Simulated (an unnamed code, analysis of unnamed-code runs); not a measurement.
**MgH2(010): segregation of In_Mg**

How does the energy of In_Mg change with depth under the (010) face of MgH2? Model: a cell of 96 host atoms with 1 Mg taken out and 1 In put in, a symmetric slab with vacuum.

Program: the unnamed code. Level of theory: plane-wave PAW DFT, PBE and HSE06; a slab with vacuum, neutral defects. Results are calculated unless marked as measured.

## Step 1: The structure

The cell holds 96 atoms: 31 Mg, 1 In and 64 H. Its edges and angles: a = 8.958 Å, b = 10.785 Å, c = 22.000 Å, α = 90.0°, β = 90.0°, γ = 90.0°. It derives from MgH2 (space group Pbcn), repeated 2×2×1. Vacuum lies along c. Nearest the centre at fractional (0.524, 0.337, 0.668): In6 at 0.00 Å, H68 at 1.84 Å, H70 at 1.87 Å, H66 at 1.91 Å, H17 at 2.00 Å, H23 at 2.08 Å, Mg8 at 3.06 Å, H96 at 3.07 Å.

The cell's shortest repeat is 9.0 Å.

## Step 2: The clean slab

The slab is cut stoichiometric, symmetric and without a dipole, at the in-plane lattice of the database's bulk structure, and all its atoms relax. Miller indices refer to pymatgen's conventional standard cell, whose axes can be ordered otherwise than in the space-group symbol.

The input, slab/input.yaml:

```yaml
crystal:
  lattice:
    - [4.479072, 0.0, 0.0]
    - [0.0, 5.392622, 0.0]
    - [0.0, 0.0, 22.0]
  atoms:
    - { symbol: Mg, position: [0.5, 0.8315276, 0.3331078] }
    - { symbol: Mg, position: [1.0, 0.6684724, 0.4443693] }
    - { symbol: Mg, position: [0.5, 0.1684724, 0.4443693] }
    - { symbol: Mg, position: [1.0, 0.3315276, 0.3331078] }
    - { symbol: Mg, position: [0.5, 0.8315276, 0.5556307] }
    - { symbol: Mg, position: [1.0, 0.6684724, 0.6668922] }
    - { symbol: Mg, position: [0.5, 0.1684724, 0.6668922] }
    - { symbol: Mg, position: [1.0, 0.3315276, 0.5556307] }
    - { symbol: H, position: [0.7276925, 0.8910687, 0.4065821] }
    - { symbol: H, position: [0.2276925, 0.6089313, 0.370895] }
    - { symbol: H, position: [0.7723075, 0.6089313, 0.2953207] }
    - { symbol: H, position: [0.2723075, 0.8910687, 0.4821564] }
    - { symbol: H, position: [0.7276925, 0.1089313, 0.2953207] }
    - { symbol: H, position: [0.2276925, 0.3910687, 0.4821564] }
    - { symbol: H, position: [0.7723075, 0.3910687, 0.4065821] }
    - { symbol: H, position: [0.2723075, 0.1089313, 0.370895] }
    - { symbol: H, position: [0.7276925, 0.8910687, 0.629105] }
    - { symbol: H, position: [0.2276925, 0.6089313, 0.5934179] }
    - { symbol: H, position: [0.7723075, 0.6089313, 0.5178436] }
    - { symbol: H, position: [0.2723075, 0.8910687, 0.7046793] }
    - { symbol: H, position: [0.7276925, 0.1089313, 0.5178436] }
    - { symbol: H, position: [0.2276925, 0.3910687, 0.7046793] }
    - { symbol: H, position: [0.7723075, 0.3910687, 0.629105] }
    - { symbol: H, position: [0.2723075, 0.1089313, 0.5934179] }
basis:
  ecutwfc: 420
  xc_grid: 2
hamiltonian:
  xc: pbe
  pseudopotentials: { kind: paw, paw: { folder: soft_1 } }
kpoints:
  mp_grid: { grid: [4, 4, 1] }
scf:
  occupations: { method: fermi_dirac, width: 0.01 }
  max_iter: 80
relax:
  f_tol: 0.01
  max_steps: 100
  random_displacement: { amplitude: 0.03, seed: 7060 }
output:
  forces: true
  eigenvalues: true
```

Run with:

```sh
$ dft run input.yaml --threads 32 --pin off --max-ram 84787MiB --backend cuda --events-out ev --progress --plain --runs-dir out --max-vram 78GiB
```

Numbers of over 12 decimals in the logs are rounded to 6 here.

Output:

```text
[...]
Engine: dft, aarch64-unknown-linux-gnu
[...]
Pseudopotential: Mg, paw, valence charge 10, recommended cutoff 420 eV (normal), soft_1/Mg.paw
Pseudopotential: H, paw, valence charge 1, recommended cutoff 420 eV (normal), soft_1/H.paw
Functional definition: PBE
[...]
Crystal: 24 atoms, lattice volume = 531.387 Å³
Basis set: ecut = 420 eV, 10413 PW (Γ), exchange–correlation on 60×80×300 points (8 copies of the dense FFT grid, shifted against one another)
Bands: 72, of which v1, the nominal top of the filled ones, is band 48 counted from 1 (47 counted from 0)
[...]
k-points: 10 of 16 (time reversal used)
[...]
relax step   1: F+E_penalty+E_count = -15646.34367258 eV  Δ(F+E_penalty+E_count) = +0.000e0 eV  max|allowed force component| = 9.706e-1 eV/Å  Δτ_max = 0.0000 Å  (9 SCF iters, dr2 threshold 2.50e-6 eV, [...]
[...]
preconditioner: auto → Resta (q_TF=auto, 2.051 Å⁻¹)  ε∞=2.0  [insulator: Δε(μ)=2.489 eV  Ē_g=9.008 eV  σ=0.010 eV  W_gap=1.00  n_scr=86 (ndim 8)  ℏωp=9.1 eV  f_vac=0.508  D(μ)=0.00/eV (n_scr^D=0)  ε∞_ [...]
SCF iter   2: F=—  HF=-15646.828807 eV  |F-HF|=—  |Δ(HF+E_count)|=   4.59e-2  Δρ=3.50e-3  dr2=6.61e-2  ethr=3.40e-4  ⟨swp⟩=2.4  Hψ=691  notcnv=0  defer=184
[...]
SCF iter   6: F=-15646.829664 eV  HF=-15646.829664 eV  |F-HF|=3.08e-8  |Δ(HF+E_count)|=   7.00e-6  Δρ=8.14e-6  dr2=6.95e-7  ethr=1.00e-8  ⟨swp⟩=15.5  Hψ=3721  notcnv=0
[...]
SCF 6 converged in 5 iterations: F = -15646.959083 eV  dr2 = 6.19e-9
relax step   6: F+E_penalty+E_count = -15646.95908275 eV  Δ(F+E_penalty+E_count) = -1.517e-4 eV  max|allowed force component| = 5.768e-3 eV/Å  Δτ_max = 0.0107 Å  (5 SCF iters, accepted)
SCF converged after 5 iterations
[...]
--- Relaxed structure (6 steps of the walk, 6 accepted, 0 SCFs on fresh bases) ---
[...]
```

It took 4.6 s on 1 × NVIDIA GB200 with 32 threads of Arm Neoverse V2, shared host; peak memory 1.1 GiB; 25 s of CPU time.

Step by step:

```tsv
step	energy less that of the first step (eV)	largest force component (eV/Å)
1	0.0000	0.9706
2	-0.4860	0.2790
3	-0.5764	0.1712
4	-0.6130	0.0327
5	-0.6153	0.0091
6	-0.6154	0.0058
```

The atoms that moved most (Å, from the sites as typed, ahead of the random displacement, the mean shift of all atoms taken out):

```tsv
atom	dx	dy	dz	length
H20	-0.276	0.278	0.069	0.398
H11	-0.276	-0.277	-0.069	0.397
H22	0.276	0.277	0.069	0.397
H13	0.276	-0.277	-0.069	0.397
Mg4	-0.212	-0.034	-0.026	0.216
Mg7	-0.212	0.034	0.026	0.216
Mg6	0.212	0.034	0.026	0.216
Mg1	0.211	-0.033	-0.026	0.216
```

Final coordinates:

```xyz
24
Lattice="4.4791 0.0000 0.0000 0.0000 5.3926 0.0000 0.0000 0.0000 22.0000" Properties=species:S:1:pos:R:3
Mg    2.4567    4.4523    7.2983
Mg    4.5273    3.5747    9.7499
Mg    2.2029    0.8786    9.7500
Mg    4.2728    1.7559    7.2981
Mg    2.2879    4.5174   12.2413
Mg    4.6965    3.6403   14.6929
Mg    2.0334    0.9441   14.6931
Mg    4.4424    1.8210   12.2414
H     3.2775    4.7825    8.9900
H     0.9296    3.3637    7.9894
H     3.1888    3.0082    6.4238
H     1.2272    4.7970   10.5994
H     3.5408    0.3118    6.4235
H     1.0241    2.1010   10.5997
H     3.4522    2.0867    8.9898
H     1.3215    0.6680    7.9893
H     3.1696    4.7284   14.0017
H     1.0381    3.3097   13.0015
H     3.4665    3.2950   11.3919
H     0.9493    5.0845   15.5676
H     3.2636    0.5986   11.3916
H     1.3012    2.3879   15.5678
H     3.5613    2.0312   14.0022
H     1.2128    0.6129   13.0016
```

With the common shift taken out, atoms move by up to 0.40 Å from the bulk-cut sites, and by up to 0.17 Å along the normal.

On a dense mesh the slab's energy differs by under 1 meV an atom, so the sampling is kept; the layers are compared at one sampling, where most of this error should cancel, which was not tested.

## Step 3: Does the supercell reconstruct?

The clean supercell is relaxed from displaced atoms, since a reconstruction that only the larger cell allows would otherwise be counted to the defect.

The input, pristine.relax/input.yaml:

```yaml
crystal:
  lattice:
    - [8.958144, 0.0, 0.0]
    - [0.0, 10.785244, 0.0]
    - [0.0, 0.0, 22.0]
  atoms:
    - { symbol: Mg, position: [0.27423933, 0.41281482, 0.33174022] }
    - { symbol: Mg, position: [0.5053858, 0.33144771, 0.44317816] }
    - { symbol: Mg, position: [0.24590789, 0.08146158, 0.44318236] }
    - { symbol: Mg, position: [0.47697676, 0.16280929, 0.33173338] }
[... 86 atom lines left out ...]
    - { symbol: H, position: [0.8869671, 0.80551451, 0.51781359] }
    - { symbol: H, position: [0.6059732, 0.97142696, 0.70762032] }
    - { symbol: H, position: [0.86432174, 0.55550367, 0.51780187] }
    - { symbol: H, position: [0.64525823, 0.72140791, 0.70762776] }
    - { symbol: H, position: [0.89754735, 0.68832849, 0.63646229] }
    - { symbol: H, position: [0.6353865, 0.55682817, 0.59097973] }
basis:
  ecutwfc: 420
  xc_grid: 2
hamiltonian:
  xc: pbe
  pseudopotentials: { kind: paw, paw: { folder: soft_1 } }
kpoints:
  mp_grid: { grid: [2, 2, 1] }
scf:
  occupations: { method: fermi_dirac, width: 0.01 }
  max_iter: 100
output:
  forces: true
relax:
  f_tol: 0.015
  max_steps: 80
  random_displacement: { amplitude: 0.05, seed: 7069 }
```

Output:

```text
[...]
Crystal: 96 atoms, lattice volume = 2125.547 Å³
Basis set: ecut = 420 eV, 41501 PW (Γ), exchange–correlation on 120×150×300 points (8 copies of the dense FFT grid, shifted against one another)
Bands: 288, of which v1, the nominal top of the filled ones, is band 192 counted from 1 (191 counted from 0)
[...]
k-points: 4
[...]
SCF 1 converged in 7 iterations: F = -62587.258304 eV  dr2 = 2.09e-6
[...]
relax step   1: F+E_penalty+E_count = -62587.25830423 eV  Δ(F+E_penalty+E_count) = +0.000e0 eV  max|allowed force component| = 5.548e-1 eV/Å  Δτ_max = 0.0000 Å  (7 SCF iters, dr2 threshold 5.63e-6 eV, [...]
[...]
SCF 4 converged in 6 iterations: F = -62587.836428 eV  dr2 = 4.12e-9
relax step   4: F+E_penalty+E_count = -62587.83642775 eV  Δ(F+E_penalty+E_count) = -2.616e-3 eV  max|allowed force component| = 5.210e-3 eV/Å  Δτ_max = 0.0154 Å  (6 SCF iters, accepted)
SCF converged after 6 iterations
[...]
```

Elapsed: 4 s, on 1 × NVIDIA GB200 with 32 threads; peak memory 1.3 GiB; 16 s of CPU time.

Atoms end at most 0.01 Å from the small cell's positions, so the small cell's structure is at least a local minimum.

## Step 4: The defect, layer by layer

Each layer's defect is relaxed from random displacements. Layer 1 is shown in full.

The input, layer1_M1.relax/input.yaml:

```yaml
crystal:
  lattice:
    - [8.958144, 0.0, 0.0]
    - [0.0, 10.785244, 0.0]
    - [0.0, 0.0, 22.0]
  atoms:
    - { symbol: Mg, position: [0.27424739, 0.41300951, 0.33178027] }
    - { symbol: Mg, position: [0.50537924, 0.33160301, 0.44319838] }
[... 2 atom lines left out ...]
    - { symbol: Mg, position: [0.25537743, 0.41866841, 0.55638834] }
    - { symbol: In, position: [0.52437746, 0.33730234, 0.66778951] }
    - { symbol: Mg, position: [0.22720439, 0.08728121, 0.66782343] }
    - { symbol: Mg, position: [0.49589123, 0.16865934, 0.55638279] }
[... 3 atom lines left out ...]
    - { symbol: H, position: [0.13692469, 0.44498027, 0.48182489] }
[... 4 atom lines left out ...]
    - { symbol: H, position: [0.3537108, 0.43839875, 0.63647766] }
    - { symbol: H, position: [0.11586692, 0.30672082, 0.59095136] }
    - { symbol: H, position: [0.38695041, 0.30534367, 0.51776942] }
    - { symbol: H, position: [0.1058316, 0.47120463, 0.70757872] }
    - { symbol: H, position: [0.36433247, 0.05535567, 0.51777287] }
    - { symbol: H, position: [0.14527041, 0.22115347, 0.70757305] }
    - { symbol: H, position: [0.39753946, 0.18842493, 0.63638869] }
    - { symbol: H, position: [0.13542748, 0.05667991, 0.59097477] }
[... 5 atom lines left out ...]
    - { symbol: Mg, position: [0.52419339, 0.83722456, 0.66778156] }
    - { symbol: Mg, position: [0.22689228, 0.58730177, 0.66782104] }
    - { symbol: Mg, position: [0.49582344, 0.6686344, 0.55637228] }
[... 8 atom lines left out ...]
    - { symbol: H, position: [0.35376351, 0.93844425, 0.63638671] }
[... 2 atom lines left out ...]
    - { symbol: H, position: [0.10635211, 0.9711358, 0.70762906] }
    - { symbol: H, position: [0.36417228, 0.55536625, 0.51779905] }
    - { symbol: H, position: [0.14507008, 0.72110725, 0.7076662] }
    - { symbol: H, position: [0.39738049, 0.68842884, 0.63641364] }
    - { symbol: H, position: [0.13536645, 0.55667895, 0.59096762] }
[... 4 atom lines left out ...]
    - { symbol: Mg, position: [0.7554125, 0.41869118, 0.55635364] }
    - { symbol: Mg, position: [1.02420449, 0.33722394, 0.66782023] }
    - { symbol: Mg, position: [0.7269024, 0.08718585, 0.66781055] }
    - { symbol: Mg, position: [0.99595443, 0.16866856, 0.55640414] }
[... 3 atom lines left out ...]
    - { symbol: H, position: [0.63687523, 0.44494871, 0.48183459] }
[... 1 atom line left out ...]
    - { symbol: H, position: [0.61430657, 0.19496333, 0.48178508] }
[... 2 atom lines left out ...]
    - { symbol: H, position: [0.85380843, 0.43841283, 0.63632283] }
    - { symbol: H, position: [0.61589454, 0.30667549, 0.59092559] }
    - { symbol: H, position: [0.88699333, 0.30529149, 0.51776558] }
    - { symbol: H, position: [0.60643105, 0.47103804, 0.70760045] }
    - { symbol: H, position: [0.86429979, 0.05534803, 0.51782526] }
    - { symbol: H, position: [0.64497097, 0.2209959, 0.70758237] }
    - { symbol: H, position: [0.89750256, 0.18840069, 0.63643624] }
    - { symbol: H, position: [0.63542084, 0.05667051, 0.59093544] }
[... 6 atom lines left out ...]
    - { symbol: Mg, position: [0.72710284, 0.58727783, 0.66777297] }
[... 9 atom lines left out ...]
    - { symbol: H, position: [0.85364504, 0.93834096, 0.63651614] }
    - { symbol: H, position: [0.61590683, 0.80662384, 0.59095006] }
[... 1 atom line left out ...]
    - { symbol: H, position: [0.60584367, 0.97112824, 0.70758121] }
    - { symbol: H, position: [0.86418657, 0.55545631, 0.51776756] }
    - { symbol: H, position: [0.64501814, 0.72105156, 0.70754686] }
    - { symbol: H, position: [0.89759421, 0.68842511, 0.63644634] }
    - { symbol: H, position: [0.63523007, 0.55661503, 0.59097934] }
basis:
  ecutwfc: 420
  xc_grid: 2
hamiltonian:
  xc: pbe
  pseudopotentials: { kind: paw, paw: { folder: soft_1 } }
kpoints:
  mp_grid: { grid: [2, 2, 1] }
magnetization:
  spin_polarized: true
  initial_magnetization: 1
  spin_locking: { lock_magnetization: hard }
scf:
  occupations: { method: fermi_dirac, width: 0.01 }
  max_iter: 100
output:
  forces: true
relax:
  f_tol: 0.03
  max_steps: 90
  random_displacement: { amplitude: 0.05, seed: 7061 }
```

Output:

```text
[...]
Crystal: 96 atoms, lattice volume = 2125.547 Å³
Basis set: ecut = 420 eV, 41501 PW (Γ), exchange–correlation on 120×150×300 points (8 copies of the dense FFT grid, shifted against one another)
Bands: 290, of which v1, the nominal top of the filled ones, is band 194 counted from 1 (193 counted from 0)
[...]
SCF 1 converged in 8 iterations: F = -66258.866087 eV  dr2 = 9.44e-7
[...]
relax step   1: F+E_penalty+E_count = -66258.86608712 eV  Δ(F+E_penalty+E_count) = +0.000e0 eV  max|allowed force component| = 9.882e-1 eV/Å  Δτ_max = 0.0000 Å  (8 SCF iters, dr2 threshold 2.25e-5 eV, [...]
[...]
SCF 6 converged in 2 iterations: F = -66259.887188 eV  dr2 = 1.08e-8
relax step   6: F+E_penalty+E_count = -66259.88718750 eV  Δ(F+E_penalty+E_count) = -3.172e-9 eV  max|allowed force component| = 1.918e-2 eV/Å  Δτ_max = 0.0000 Å  (2 SCF iters, accepted)
SCF converged after 2 iterations
[...]
```

Run time: 8.4 s. Hardware: 1 × NVIDIA GB200 with 32 threads; peak memory 1.5 GiB; 43 s of CPU time.

Step by step:

```tsv
step	energy less that of the first step (eV)	largest force component (eV/Å)
1	0.0000	0.9882
2	-0.7994	0.3699
3	-0.9827	0.1440
4	-1.0137	0.0829
5	-1.0211	0.0192
6	-1.0211	0.0192
```

The atoms that moved most (Å, from the sites as typed, ahead of the random displacement, the mean shift of all atoms taken out):

```tsv
atom	dx	dy	dz	length
In6	-0.083	-0.061	0.428	0.440
H68	0.261	-0.013	0.065	0.269
H70	0.197	-0.078	0.113	0.240
H66	-0.060	0.046	0.228	0.240
Mg55	0.109	-0.085	-0.028	0.142
Mg79	0.110	0.062	-0.058	0.139
H23	-0.043	-0.115	0.009	0.123
H22	-0.091	-0.022	0.001	0.094
```

Neighbours of In6 at the end:

```tsv
atom	distance (Å)
H68	1.910
H70	1.944
H66	2.082
H17	2.209
H23	2.278
Mg8	3.326
Mg55	3.412
H96	3.415
```

All relaxations:

```tsv
layer	depth (Å)	moment (μB)	outcome	structures computed	largest displacement from the input (Å)	time
1	0.88	1	converged	6	0.44	8.4 s
2	3.33	1	converged	11	1.21	17 s
```

The relaxation ends 11 meV an atom lower than the displaced start, with a largest force component of 0.019 eV/Å.

[end of part 1 of 2]

[Logs are printed without paths, hosts, clocks, repeated set-up lines and the standing remarks that a program may print on its own settings, such as how far it seeks lower states.]

[Hosts, paths, dates, database ids (printed as entryN), source tags and the programs' standing remarks are cut or masked in the printed files.]

[Maps of the electrostatic potential energy from the unnamed code leave out the sawtooth potential of an applied field or a dipole correction, so their vacuum need not be flat.]
